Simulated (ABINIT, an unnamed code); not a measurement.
Be2C (Fm-3m), treated twice.

The database entry behind the starting cell differs from later determinations by our own check (0.1 to 0.3 % short, probably kX units), so it need not match the best structure at ambient conditions.

```xyz
3
Lattice="0.0000 2.1650 2.1650 2.1650 0.0000 2.1650 2.1650 2.1650 0.0000" Properties=species:S:1:pos:R:3 pbc="T T T"
Be    1.0825    1.0825    1.0825
Be    3.2475    3.2475    3.2475
C     0.0000    0.0000    0.0000
```

The cell and positions come from the Crystallography Open Database and are kept as given unless a step says otherwise.

The first (ABINIT, G0W0 on PBE, norm-conserving files, 4×4×4 mesh, 30 bands, screening to 141.5 eV, Godby-Needs plasmon pole) moved the gap on the mesh from 1.17 eV to 1.64 eV.

Q: What gap does the second give (ABINIT, G0W0 on PBE, norm-conserving files, 4×4×4 mesh, 30 bands, screening to 141.5 eV, Hybertsen-Louie plasmon pole)?

1.56 eV, that is −0.08 eV from the first. These two treatments agree here; that need not hold for other pole counts or grids.

In the G0W0 run levels were corrected at 2 k points alone, so a gap called «on the mesh» is the least over those, and an edge elsewhere would be missed.

The 4×4×4 mesh is coarse for this cell, which bears on the long-range parts of exchange and screening.

Wall times in the study that this comes from, which may hold more runs than are used here (ABINIT, PBE, Be2C, 3 atoms, cutoff 38 Ha), all on 1 thread of Arm Neoverse V1, shared host:

| run | k-mesh | bands | screening cutoff | frequencies | runs | wall time |
| --- | --- | --- | --- | --- | --- | --- |
| SCF | 8×8×8 | – | – | – | 1 | 15 s |
| states at fixed density | 4×4×4 | 72 | – | – | 1 | 17 s |
| screening | 4×4×4 | 30 | 5.2 Ha | plasmon pole | 1 | 6 s |
| G0W0 self-energy | 4×4×4 | 30 | 5.2 Ha | plasmon pole | 2 | 2.9 to 3 s each |

Each time is that of one step. Some steps read the files of earlier runs, which need not all be listed here.

[Paths, hosts, dates, memory and timing lines, banners, echoed tables and standing remarks are left out of the program output.]

[Logs are printed without paths, hosts, clocks, repeated set-up lines and the standing remarks that a program may print on its own settings, such as how far it seeks lower states.]

[Runs of the session that timed out or met a known fault of the program may be left out.]

[Hosts, paths, dates, database ids (printed as entryN), source tags and the programs' standing remarks are cut or masked in the printed files.]

[G0W0 gaps are taken among the corrected bands and points alone; a level outside them can change the order at an edge.]

[Where the unnamed code stands beside ABINIT at settings called matched, ABINIT's density can come from a denser mesh and the files from another edition; pairs whose starting gaps differed by over 0.03 eV were left out, so agreement reads better than it is.]
